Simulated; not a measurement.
# YF3 (Pnma): Nb_Y, q = −1, part 2 of 2

How does the lattice of YF3 (Pnma) respond to Nb_Y at charge −1, and which states lie at the filling edge? The model is a cell of 64 host atoms with 1 Y taken out and 1 Nb put in.

Plane-wave PAW DFT, PBEsol; relaxation and single points of a defect supercell at fixed charge in a uniform background.

So far: Set-up; Geometry, PBEsol.

In doubt: warnings of the run leave room for a lower electronic state (step 2), so energies may not be the lowest and differences between runs may mislead.

**2. Geometry, PBEsol (continued)**

Level of this step: plane-wave PAW DFT, PBEsol; relaxation of all atoms of a defect supercell at fixed charge in a uniform background.

Step by step:

```
step  energy less that of the first step (eV)  largest force component (eV/Å)
   1                                   0.0000                          1.6826
   2                                  -1.0252                          0.8189
   3                                  -1.2447                          0.6889
   4                                  -1.3901                          0.5297
   5                                  -1.5735                          0.5349
   6                                  -1.5716                          0.7105
   7                                  -1.6336                          0.1657
   8                                  -1.6448                          0.0539
   9                                  -1.6460                          0.0167
```

Relaxation step 6 was tried and not accepted.

The atoms that moved most (Å, from the sites as typed, ahead of the random displacement, the mean shift of all atoms taken out):

```
atom      dx      dy      dz  length
Nb36  -0.194  -0.184   0.333   0.427
 F22   0.170   0.020  -0.230   0.287
 F42   0.181   0.115  -0.024   0.216
 F49  -0.168   0.069  -0.038   0.186
 F58  -0.052   0.073   0.089   0.126
 F47  -0.013  -0.114  -0.010   0.115
 F62  -0.066   0.061  -0.057   0.106
 F54   0.007   0.012   0.091   0.092
```

The largest force component ends at 0.0167 eV/Å, within the tolerance of 0.02 eV/Å. The energy fell by 1.65 eV, counted from the randomly displaced start.

Neighbours of Nb36 at the end:

```
atom  distance (Å)
 F47         2.122
 F54         2.176
 F49         2.198
 F45         2.269
 F58         2.316
 F64         2.335
 F62         2.611
 F42         2.816
```

**3. Single point**

The relaxed structure is kept and the sampling changed to a 2×2×2 shifted mesh. This run also reports how far each state near the gap is spread, and the spin density at the nuclei.

The sampling is now a 2×2×2 shifted mesh.

Contents of qm1_M1.point/input.yaml:

```yaml
crystal:
  checkpoint: "../qm1_M1.relax.run"
  host: checkpoint
total_charge: -1
basis:
  ecutwfc: 420
  xc_grid: 2
hamiltonian:
  xc: pbesol
kpoints:
  mp_grid: { grid: [2, 2, 2], shift: [0.5, 0.5, 0.5] }
magnetization:
  spin_polarized: true
  initial_magnetization: 1
  spin_locking: { lock_magnetization: hard }
scf:
  occupations: { method: fermi_dirac, width: 0.01 }
  max_iter: 60
output:
  forces: true
  eigenvalues: true
  charged_corrections:
    epsilon: [2.82, 2.74, 2.68]
    static_epsilon: [10.04, 9.91, 15.72]
    defect_position: [0.559549, 0.690451, 0.719327]
  eigenstates: { localisation: true }
  populations: true
  efg: {}
checkpoint:
  read: "../qm1_M1.relax.run"
  write: "../qm1_M1.point.run"
  compress: false
  write_wavefunctions: false
  write_every: 100000
```

Run with:

```console
> dft run input.yaml --threads 4 --pin off --max-ram 14131MiB --backend cpu --events-out ev --progress --plain --runs-dir out
```

Numbers of over 12 decimals in the logs are rounded to 6 here.

Log:

```text
[...]
crystal.checkpoint: the structure is that of <dir>, a `relax` run, at its step 9: its result, under pbesol at a charge of -1 e; 64 atoms read, 1 with a starting moment; crystal.structure_sha256 for this input is
Y, Nb: output.efg is read without spin–orbit coupling, which moves field gradients at and beside such atoms by some per cent and up to a factor of two; PAW files take it under magnetization.noncollinear and magnetization.spin_orbit
[...]
Crystal: 64 atoms, lattice volume = 756.720 Å³
Basis set: ecut = 420 eV, 14795 PW (Γ), exchange–correlation on 128×128×120 points (8 copies of the dense FFT grid, shifted against one another)
Bands: 322, of which v1, the nominal top of the filled ones, is band 258 counted from 1 (257 counted from 0)
Symmetry: 1 space group operations
[...]
k-points: 4 of 8 (time reversal used)
[...]
Stability of the state it starts from, as read at its close in the collinear treatment: not read negative (Ritz values of 1 − χ₀K, real part plus size of imaginary part, from 0.11 to 0.11, by its mixing steps under no symmetry); [...]
Starting moments: Σ|m| = 1 μB on 1 of 64 sites; this step starts from the density that it was given
[...]
iter 1 solved again at ethr=3.96e-8 eV; its pass at ethr=3.10e-3 eV (dr2=2.04e-4 eV) is discarded
[...]
SCF iter   8: F=-99955.317396 eV  HF=-99955.317396 eV  |F-HF|=4.22e-10  |Δ(HF+E_count)|=   3.47e-8  Δρ=4.03e-7 (↑4.03e-7 ↓3.63e-7)  dr2=1.46e-9  dr2_m=4.80e-10  M=1.000 μB ∫|m|=1.871 μB  ethr=1.22e-12  ⟨swp⟩=5.0  Hψ=7692  notcnv=0
SCF 1 converged in 8 iterations: F = -99955.317396 eV  dr2 = 1.46e-9
[...]
SCF converged after 8 iterations
[...]
Magnetization: 1.0000 μB (258.0000 up, 257.0000 down)
Absolute magnetization: 1.9388 μB (∫|ρ↑−ρ↓|, with the PAW one-centre terms)
[...]
Per-site moments (μB) at R_I (Å): [(0.00079602, 0.931545), (0.000585879, 0.910175), (1.1696916879147148e-5, 0.930891), [... 61 left out ...]
Free energy (F): -99955.317396 eV
[...]
Internal energy: -99955.317396 eV  (E = F + TS)
E sigma→0 (E₀):  -99955.317396 eV
Fermi energy:    12.438977 (↑ 12.377120, ↓ 12.611007) eV
[...]
--- Forces (eV/Å), atoms counted from 1 ---
  atom   1  Y     -0.00061008     0.00428014     0.00019512
  atom   2  Y     -0.00558358    -0.00873040    -0.00362233
  [... 19 atoms left out ...]
  atom  22  F      0.00058013    -0.00110421     0.00152000
  [... 13 atoms left out ...]
  atom  36  Nb    -0.00304854     0.00140315     0.00671049
  [... 5 atoms left out ...]
  atom  42  F      0.00036722     0.00319283     0.00101967
  [... 2 atoms left out ...]
  atom  45  F     -0.00256925    -0.00222366     0.00038984
  [... 1 atom left out ...]
  atom  47  F     -0.00266664     0.00462881    -0.00491104
  [... 1 atom left out ...]
  atom  49  F     -0.00074090    -0.00571423    -0.00127757
  [... 4 atoms left out ...]
  atom  54  F      0.00598036     0.00371003    -0.00071173
  [... 3 atoms left out ...]
  atom  58  F     -0.00444105     0.00094695     0.00121494
  [... 3 atoms left out ...]
  atom  62  F     -0.00343525    -0.00334668     0.00361035
  [... 1 atom left out ...]
  atom  64  F      0.00100687    -0.00084359    -0.00034370
  max |Σ_I F_I| component: 5.39e-6 eV/Å
--- PAW observables at the nuclei: V_zz in 10²¹ V/m², potentials from the cell's mean, atoms counted from 1 ---
  [... 42 lines on atoms farther from the defect left out ...]
  atom  22  F  V_zz =    +5.506903   η = 0.2967   by run symmetry: allowed
            electrostatic potential = -740.593994 V   contact ρ = 3109.280350 e/Å³   contact ρ_s (e/Å³): all electrons +0.122770, valence +0.136606
  [... 26 lines on atoms farther from the defect left out ...]
  atom  36  Nb V_zz =    +4.257517   η = 0.7269   by run symmetry: allowed
[...]
atom  42  F  V_zz =    +5.585215   η = 0.5218   by run symmetry: allowed
[...]
atom  45  F  V_zz =    -5.704733   η = 0.6543   by run symmetry: allowed
[...]
atom  47  F  V_zz =    -5.420245   η = 0.7777   by run symmetry: allowed
[...]
atom  49  F  V_zz =    -6.531631   η = 0.2230   by run symmetry: allowed
[...]
atom  54  F  V_zz =    -6.074897   η = 0.7586   by run symmetry: allowed
[...]
atom  58  F  V_zz =    -6.096910   η = 0.0914   by run symmetry: allowed
[...]
atom  62  F  V_zz =    -4.267853   η = 0.9223   by run symmetry: allowed
[...]
atom  64  F  V_zz =    -5.482061   η = 0.6808   by run symmetry: allowed
[...]
F Makov-Payne    = n/a  (the rows are of the electrons' constant alone; dft place-levels tells what screens the charge)
[...]
--- Band table (eV; the first three rows and the last of 8) ---
[...]
[... further k-points left out ...]
--- Löwdin populations: 64 sites ---
  site symbol       q [e]    m [muB]
     0      Y      9.6464     0.0032
     1      Y      9.6488     0.0018
  [... 19 atoms left out ...]
    21      F      7.4278     0.0042
  [... 13 atoms left out ...]
    35     Nb     12.0150     0.9286
  [... 5 atoms left out ...]
    41      F      7.4320     0.0136
  [... 2 atoms left out ...]
    44      F      7.4293     0.0008
  [... 1 atom left out ...]
    46      F      7.3883     0.0086
  [... 1 atom left out ...]
    48      F      7.4240     0.0062
  [... 4 atoms left out ...]
    53      F      7.4257     0.0013
  [... 3 atoms left out ...]
    57      F      7.4428    -0.0042
  [... 3 atoms left out ...]
    61      F      7.4392     0.0045
  [... 1 atom left out ...]
    63      F      7.4369    -0.0013
  spilling = 0.002754 (of n_electrons = 515.000000)
```

Wall time 2.9 min (4 threads of Arm Neoverse V2, shared host); peak memory 4.8 GiB; 11 min of CPU time.

Under PBEsol at a 2×2×2 shifted mesh the largest force component on this structure is 0.02 eV/Å.

From eigenstates.tsv, first k-point; energies on the run's zero. The participation number counts the atoms that a state is spread over, of 64; bands count from 0.

```
spin  band  energy (eV)  occupation  participation  largest share on  share
down   251        5.454        1.00           21.0               F64   0.13
down   252        5.513        1.00           11.2               F42   0.21
down   253        5.549        1.00            8.6               F62   0.30
down   254        5.586        1.00            9.2               F22   0.27
down   255        5.676        1.00            4.4               F42   0.44
down   256       12.073        1.00            1.9              Nb36   0.72
down   257       13.146        0.00            2.5              Nb36   0.63
down   258       13.293        0.00            2.6              Nb36   0.62
down   259       13.467        0.00           18.5               Y37   0.17
down   260       13.525        0.00           16.9                Y3   0.18
down   261       13.569        0.00           26.1               Y34   0.11
  up   252        5.501        1.00           12.4               F42   0.18
  up   253        5.544        1.00            8.2               F62   0.31
  up   254        5.583        1.00            8.3               F22   0.29
  up   255        5.667        1.00            4.6               F42   0.43
  up   256       11.673        1.00            1.8              Nb36   0.73
  up   257       11.951        1.00            1.8              Nb36   0.74
  up   258       12.803        0.00            2.1              Nb36   0.69
  up   259       13.398        0.00            8.6              Nb36   0.31
  up   260       13.438        0.00            9.0              Nb36   0.30
  up   261       13.527        0.00           21.5               Y37   0.12
  up   262       13.571        0.00           23.5                Y1   0.11
```

Under PBEsol at the first k-point of a 2×2×2 shifted mesh, the highest filled state is spin down, spread over 2 of 64 atoms, and the lowest empty one, 0.73 eV above it, is spin up, spread over 2 of 64 atoms.

Valence electrons by atom (Löwdin), nearest atoms first, with the excess over far atoms of the same element, which can also hold differences between inequivalent host sites (the log counts sites from 0):

```
atom  distance from the centre (Å)  electrons  excess
Nb36                          0.43     12.015       -
 F58                          2.19      7.443   0.010
 F45                          2.24      7.429  -0.004
 F64                          2.26      7.437   0.004
 F54                          2.37      7.426  -0.008
 F62                          2.39      7.439   0.006
 F47                          2.40      7.388  -0.045
 F49                          2.44      7.424  -0.009
```

The largest moments in the atoms' spheres: Nb36 0.49, F47 0.01, F42 0.01, F49 0.01, F13 0.01, F62 0.01 μB.

Contact couplings A = (2/3) μ0 ge μB gN μN ρs / (2S h), for each element's most abundant magnetic isotope:

```
atom  isotope  distance from the centre (Å)  contact spin density (e/Å³)  A (MHz)
 F42      19F                          2.50                        0.417    259.9
 F13      19F                          3.52                        0.168    105.0
 F62      19F                          2.39                        0.163    101.6
Nb36     93Nb                          0.43                       -0.536    -87.2
 F22      19F                          2.78                        0.123     76.5
 F30      19F                          3.52                       -0.101    -63.3
 F64      19F                          2.26                      -0.0554    -34.5
 F47      19F                          2.40                      -0.0242    -15.1
 F49      19F                          2.44                       0.0204     12.7
 F45      19F                          2.24                      -0.0191    -11.9
```

From the caveats of place-levels on the PBEsol run of this state at a 2×2×2 shifted mesh, each cut to its opening words:

- charge −1 (1 μB): its displacements don't fall off away from the defect: farther atoms stand 0.023 Å off the host's places

**4. Summary of results**

- charge: −1
- total moment: 1.00 μB, locked in the input
- energy over the lowest state of this charge, uncorrected: 0.62 eV
- energy gained in the first finished relaxation of this state as set up: 1.65 eV, from the randomly displaced start
- largest displacement from the ideal sites: 0.43 Å
- neighbours of Nb36: F 2.12, F 2.18, F 2.20, F 2.27, F 2.32, F 2.34 Å
- correction by place-levels, image charge and alignment (PBEsol): 0.17 eV
- move of Nb36 off its site: 0.43 Å
- highest filled state at the first k-point: spin down, spread over 2 of 64 atoms
- lowest empty state at the first k-point: 0.73 eV above it, spin up, spread over 2 of 64 atoms
- largest contact hyperfine coupling: 260 MHz (19F, F42)

What this shows: At charge −1 the cell relaxes by 1.65 eV from its start (a figure that depends in part on that start) in its first finished relaxation; after the last one (PBEsol) atoms stand up to 0.43 Å from the ideal sites; at the first k-point the highest filled state is spread over 2 of 64 atoms and the lowest empty one lies 0.73 eV above it. place-levels (PBEsol) holds charge −1 at 3 μB (lowest) and 1 μB (0.62 eV over the lowest), and puts (0/−1) at 6.11 eV above the valence top, with a gap of 7.89 eV. Another run of this charge, with another spin or start, lies 0.62 eV lower under PBEsol at a 2×2×2 shifted mesh, so this is not the ground state. The energy fell by 1.646 eV from the randomly displaced start; against the sites as typed, Nb36 ends farthest off, by 0.43 Å, once the mean shift is taken out. Keep in mind: the images are only 8.7 Å apart; PBEsol makes the gap too small and tends to spread out bound carriers.

[Logs are printed without paths, hosts, clocks, repeated set-up lines and the standing remarks that a program may print on its own settings, such as how far it seeks lower states.]

[Hosts, paths, dates, database ids (printed as entryN), source tags and the programs' standing remarks are cut or masked in the printed files.]

[A defect's name tells the site on which it was built; relaxed atoms can leave that site.]

[For some hosts the program warned that the k-mesh of the response run may be too coarse for force constants and the static dielectric constant; such warnings are not shown here.]
